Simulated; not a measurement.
**H_i (6-fold void) in BaLiF3 (Pm-3m): charge-transition levels and formation energies**

Charge states of H_i (6-fold void) in BaLiF3 (Pm-3m), set against the band edges. Model: a cell of 80 host atoms with 1 H put in.

Calculated with an electronic-structure code; place-levels on PBEsol runs: charge-transition levels and formation energies with image-charge correction and potential alignment at the atomic sites.

Report form: the programs' logs are mostly left out.

### 1. Set-up

The cell holds 81 atoms: 16 Ba, 16 Li, 48 F and 1 H. Its edges and angles: a = 11.197 Å, b = 11.197 Å, c = 11.197 Å, α = 60.0°, β = 60.0°, γ = 60.0°. It derives from BaLiF3 (space group Pm-3m). Nearest the centre at fractional (0.625, 0.375, 0.625): H81 at 0.00 Å, F58 at 1.98 Å, F55 at 1.98 Å, Ba52 at 1.98 Å, F76 at 1.98 Å, F77 at 1.98 Å, Ba71 at 1.98 Å, Li53 at 2.80 Å.

As a file:

Known beforehand: the electronic dielectric constant, 2.69, and the static one, 15.66, computed on the host (DFPT, PBEsol).

The cell's shortest repeat is 11.2 Å.

### 2. What was run first

Levels follow from differences of total energies between charge states, each relaxed by itself.

Random displacements of about 0.05 Å break the site symmetry at the start, so that the relaxation can reach a distorted minimum if there is one. Forces are taken at the zone centre alone. The cell holds 1 electron more than the neutral one, with a uniform background that keeps it neutral on the whole.

One state's input; the others differ in charge, spin, start and seed, and in occupations where the table says so.

The input, qm1.relax/input.yaml:

```yaml
crystal:
  lattice:
    - [0.0, 3.95861044, 3.95861044]
    - [3.95861044, 0.0, 3.95861044]
    - [3.95861044, 3.95861044, 0.0]
  atoms:
    - { symbol: Ba, position: [0.0, 0.0, 0.0] }
    - { symbol: Ba, position: [0.5, 0.5, 0.5] }
    - { symbol: Li, position: [0.25, 0.25, 0.25] }
    - { symbol: Li, position: [0.75, 0.75, 0.75] }
    - { symbol: F, position: [0.0, 0.5, 0.5] }
    - { symbol: F, position: [0.5, 0.0, 0.0] }
    - { symbol: F, position: [0.0, 0.0, 0.5] }
    - { symbol: F, position: [0.5, 0.5, 0.0] }
    - { symbol: F, position: [0.0, 0.5, 0.0] }
    - { symbol: F, position: [0.5, 0.0, 0.5] }
  supercell: [2, 2, 2]
  defects: [{ interstitial: { symbol: H, position: [0.625, 0.375, 0.625] } }]
total_charge: -1
basis:
  ecutwfc: 420
  xc_grid: 2
hamiltonian:
  xc: pbesol
kpoints:
  mp_grid: { grid: [1, 1, 1] }
scf:
  occupations: { method: fixed }
  max_iter: 60
output:
  forces: true
  charged_corrections: { epsilon: 2.69, static_epsilon: 15.66 }
relax:
  f_tol: 0.02
  max_steps: 80
  random_displacement: { amplitude: 0.05, seed: 525 }
checkpoint:
  write: "../qm1.relax.run"
  compress: false
  write_wavefunctions: true
  write_every: 100000
```

Run with:

```bash
> dft run input.yaml --threads 4 --pin off --max-ram 6594MiB --backend cpu --events-out ev --progress --plain --runs-dir out
```

Defect states can disperse in a cell of this size, so the energy is taken again at a 2×2×2 shifted mesh, on the relaxed structure.

The run of this state that the levels use, under PBEsol:

The input, qm1.point/input.yaml:

```yaml
crystal:
  checkpoint: "../qm1.relax.run"
  host: checkpoint
total_charge: -1
basis:
  ecutwfc: 420
  xc_grid: 2
hamiltonian:
  xc: pbesol
kpoints:
  mp_grid: { grid: [2, 2, 2], shift: [0.5, 0.5, 0.5] }
scf:
  occupations: { method: fermi_dirac, width: 0.01 }
  max_iter: 60
output:
  forces: true
  eigenvalues: true
  charged_corrections:
    epsilon: 2.69
    static_epsilon: 15.66
    defect_position: [0.625, 0.375, 0.625]
  eigenstates: { localisation: true }
  populations: true
  band_densities: [{ bands: [v1, v1] }, { bands: [c1, c1] }]
  write_density: true
  write_potential: true
  volumetric_format: npy
  elf: true
checkpoint:
  read: "../qm1.relax.run"
  write: "../qm1.point.run"
  compress: false
  write_wavefunctions: false
  write_every: 100000
```

Relaxations under PBEsol at the zone centre alone; times on 4 threads of Intel Xeon Platinum 8488C (Sapphire Rapids), shared host:

```
charge  moment (μB)  occupations    outcome  steps  largest displacement against the far atoms (Å)  time
    −1            0        fixed  converged     11                                            0.68  48 s
     0            1        fixed  converged     10                                            0.80  96 s
    +1            0        fixed  converged     11                                            1.33  51 s
```

Single points under PBEsol at a 2×2×2 shifted mesh; times on 4 threads of Intel Xeon Platinum 8488C (Sapphire Rapids), shared host:

```
charge  moment (μB)  occupations    outcome     time
    −1            0  fermi-dirac  converged     65 s
     0            1  fermi-dirac  converged  2.5 min
    +1            0  fermi-dirac  converged     63 s
```

Distances (Å) from H81 to the nearest atoms after relaxation with PBEsol:

```
charge  moment (μB)       1.      2.       3.       4.       5.       6.
    −1            0  Li 1.99  F 2.13  Ba 2.21  Ba 2.21   F 2.24   F 2.48
     0            1   F 1.56  F 2.16   F 2.26  Li 2.28  Ba 2.32  Ba 2.32
    +1            0   F 1.14  F 1.14  Li 1.83   F 2.46   F 2.46  Ba 2.62
```

### 3. place-levels, PBEsol

A charged cell interacts with its images and the background, and its potential has another zero than the host's. place-levels removes the first by a point-charge model, screened by the static dielectric constant since the ions have relaxed around the charge, and the second by comparing potentials at atoms far from the defect.

The host is a run of the defect-free crystal in the same cutoffs, grids and k-points, so that basis and sampling errors cancel in part in the differences. Chemical potentials are energies per atom of H (H2 molecule), run with the same functional and cutoff.

The input, levels.point.yaml:

```yaml
host:
  run: host.point.run
states: [qm1.point.run, q0_M1.point.run, qp1.point.run]
geometry_from:
  qm1.point.run: qm1.relax.run
  q0_M1.point.run: q0_M1.relax.run
  qp1.point.run: qp1.relax.run
chemical_potentials:
  H:
    energy: -15.609288
    dataset: "<sha256 of the dataset>"
```

Run with:

```bash
> dft place-levels levels.point.yaml -- --threads 4 --pin off --max-ram 6594MiB
```

Wall time 6.9 s (4 threads of Intel Xeon Platinum 8488C (Sapphire Rapids), shared host).

Levels between the charges placed, in eV above the valence top:

```
        gap (eV)  (+1/0)  (0/−1)
PBEsol      6.62    5.72    4.28
```

Corrections by state:

```
charge  moment (μB)  image terms and alignment (eV)  band filling (eV)  ε used  over the lowest of its charge, as the program ranks them, band filling apart (eV)
    +1          0.0                           0.160                  -   15.66                                                                              0.000
     0          1.0                           0.000                  -       -                                                                              0.000
    −1          0.0                           0.175                  -   15.66                                                                              0.000
```

From the program's caveats on the states, each cut to its opening words:

- charge +1, −1: how wide its charge is, is not read beside other atoms or cores, and a band state would take no correction
- charge +1, −1: its displacements don't fall off away from the defect: farther atoms stand 0.018 Å off the host's places

Chemical potentials of the elements' reference phases, run alike. Formation energy by charge state (elemental references; gap 6.62 eV):

```
charge  at valence top (eV)  at conduction bottom (eV)  correction included (eV)
    +1                -2.46                       4.16                      0.16
     0                 3.25                       3.25                      0.00
    −1                 7.53                       0.92                      0.18
```

```json
{"Fermi level (eV)": "0.00", "lowest formation energy (eV)": "-2.46"}
{"Fermi level (eV)": "0.60", "lowest formation energy (eV)": "-1.86"}
{"Fermi level (eV)": "1.20", "lowest formation energy (eV)": "-1.26"}
{"Fermi level (eV)": "1.80", "lowest formation energy (eV)": "-0.66"}
{"Fermi level (eV)": "2.40", "lowest formation energy (eV)": "-0.06"}
{"Fermi level (eV)": "3.01", "lowest formation energy (eV)": "0.54"}
{"Fermi level (eV)": "3.61", "lowest formation energy (eV)": "1.15"}
{"Fermi level (eV)": "4.21", "lowest formation energy (eV)": "1.75"}
{"Fermi level (eV)": "4.81", "lowest formation energy (eV)": "2.35"}
{"Fermi level (eV)": "5.41", "lowest formation energy (eV)": "2.12"}
{"Fermi level (eV)": "6.02", "lowest formation energy (eV)": "1.52"}
{"Fermi level (eV)": "6.62", "lowest formation energy (eV)": "0.92"}
```

The lowest state changes at 5.00 eV (+1/−1) above the valence top. The step +1/−1 skips a computed charge state: negative-U behaviour.

### 4. Effect of the sampling

The relaxations' own energies give the levels at their sampling, for comparison.

levels.relax_mesh.yaml is levels.point.yaml with these lines changed:

```diff
-  run: host.point.run
-states: [qm1.point.run, q0_M1.point.run, qp1.point.run]
-geometry_from:
-  qm1.point.run: qm1.relax.run
-  q0_M1.point.run: q0_M1.relax.run
-  qp1.point.run: qp1.relax.run
+  run: host.relax.run
+states: [qm1.relax.run, q0_M1.relax.run, qp1.relax.run]
```

Run with:

```bash
> dft place-levels levels.relax_mesh.yaml -- --threads 4 --pin off --max-ram 6594MiB
```

Wall time 3.7 s (4 threads of Intel Xeon Platinum 8488C (Sapphire Rapids), shared host).

Levels between neighbouring charges, in eV above the valence top:

```
                       gap (eV)  (+1/0)  (0/−1)
the zone centre alone      6.59    5.70    4.19
 a 2×2×2 shifted mesh      6.62    5.72    4.28
```

Going from the zone centre alone to a 2×2×2 shifted mesh moves the levels that carry no band-filling term by up to 0.09 eV and formation energies against the elements by up to 0.12 eV.

### 5. What a wrong or other choice does

The levels are placed again with one choice changed, to see how much they rest on it.

levels.try0.yaml is levels.point.yaml with these lines changed:

```diff
+epsilon: 1.0001
+static_epsilon: 1.0001
```

Run with:

```bash
> dft place-levels levels.try0.yaml -- --threads 4 --pin off --max-ram 6594MiB
```

It took 0.5 s on 4 threads of Intel Xeon Platinum 8488C (Sapphire Rapids), shared host.

The change: no screening of the image charge.

Levels in eV above the valence top; the changed ones are not the defect's:

```
           gap (eV)  (+1/0)  (0/−1)
  changed      6.62    4.44    5.55
as set up      6.62    5.72    4.28
```

The largest shift is 1.27 eV.

### 6. Another choice

levels.try1.yaml is levels.point.yaml with these lines changed:

```diff
+epsilon: 500.0
+static_epsilon: 500.0
```

Run with:

```bash
> dft place-levels levels.try1.yaml -- --threads 4 --pin off --max-ram 6594MiB
```

The job ended after 0.48 s (4 threads of Intel Xeon Platinum 8488C (Sapphire Rapids), shared host).

The change: a very large dielectric constant, which removes the point-charge term and changes the alignment.

Levels in eV above the valence top; the changed ones are not the defect's:

```
           gap (eV)  (+1/0)  (0/−1)
  changed      6.62    5.80    4.20
as set up      6.62    5.72    4.28
```

The largest shift is 0.08 eV.

### 7. Results

```
gap of the host                                                             : 6.62 eV (PBEsol)
level (plus 1/0)                                                            : 5.72 eV above the valence top, not a change between lowest states
level (0/minus 1)                                                           : 4.28 eV above the valence top, not a change between lowest states
level (plus 1/minus 1)                                                      : 5.00 eV above the valence top
lowest of the charges placed, just above the valence top (0.02 eV)          : +1
lowest of the charges placed, just below the conduction bottom (0.02 eV)    : −1
lowest formation energy at mid-gap of the charges run, elemental references : 0.85 eV
```

Of the charges placed (−1, 0 and +1), the lowest changes at 5.00 eV (+1/−1) above the valence top, in a gap of 6.62 eV. (+1/−1) passes over charge 0, which lies 0.72 eV above the two there; a lower structure or spin state of it, if missed, would change that. Charges above +1 and below −1 were not placed, so these runs say nothing of levels that involve them. States placed: +1 at 0 μB; 0 at 1 μB; −1 at 0 μB. Other spin states or structures, where not listed, weren't placed. At charge +1 the atom put in ends up to 1.3 Å from its starting place, so the name tells the start alone and the levels can join different sites. H is taken at its element; compounds, which aren't counted here, bound the chemical potentials and would shift these formation energies. Going from the zone centre alone to a 2×2×2 shifted mesh moves the levels that carry no band-filling term by up to 0.09 eV and formation energies against the elements by up to 0.12 eV. Limits: PBEsol makes the gap too small and tends to spread out bound carriers; where a gas molecule sets a chemical potential or the host's formation energy, its binding is uncorrected; spin–orbit coupling, which can matter with heavy atoms, is left out.

[Logs are printed without paths, hosts, clocks, repeated set-up lines and the standing remarks that a program may print on its own settings, such as how far it seeks lower states.]

[Hosts, paths, dates, database ids (printed as entryN), source tags and the programs' standing remarks are cut or masked in the printed files.]

[Where a table of states has a column of steps, it counts the stored structures, which are thinned; the runs took as many ionic steps or more.]

[A defect's name tells the site on which it was built; relaxed atoms can leave that site.]

[For some hosts the program warned that the k-mesh of the response run may be too coarse for force constants and the static dielectric constant; such warnings are not shown here.]
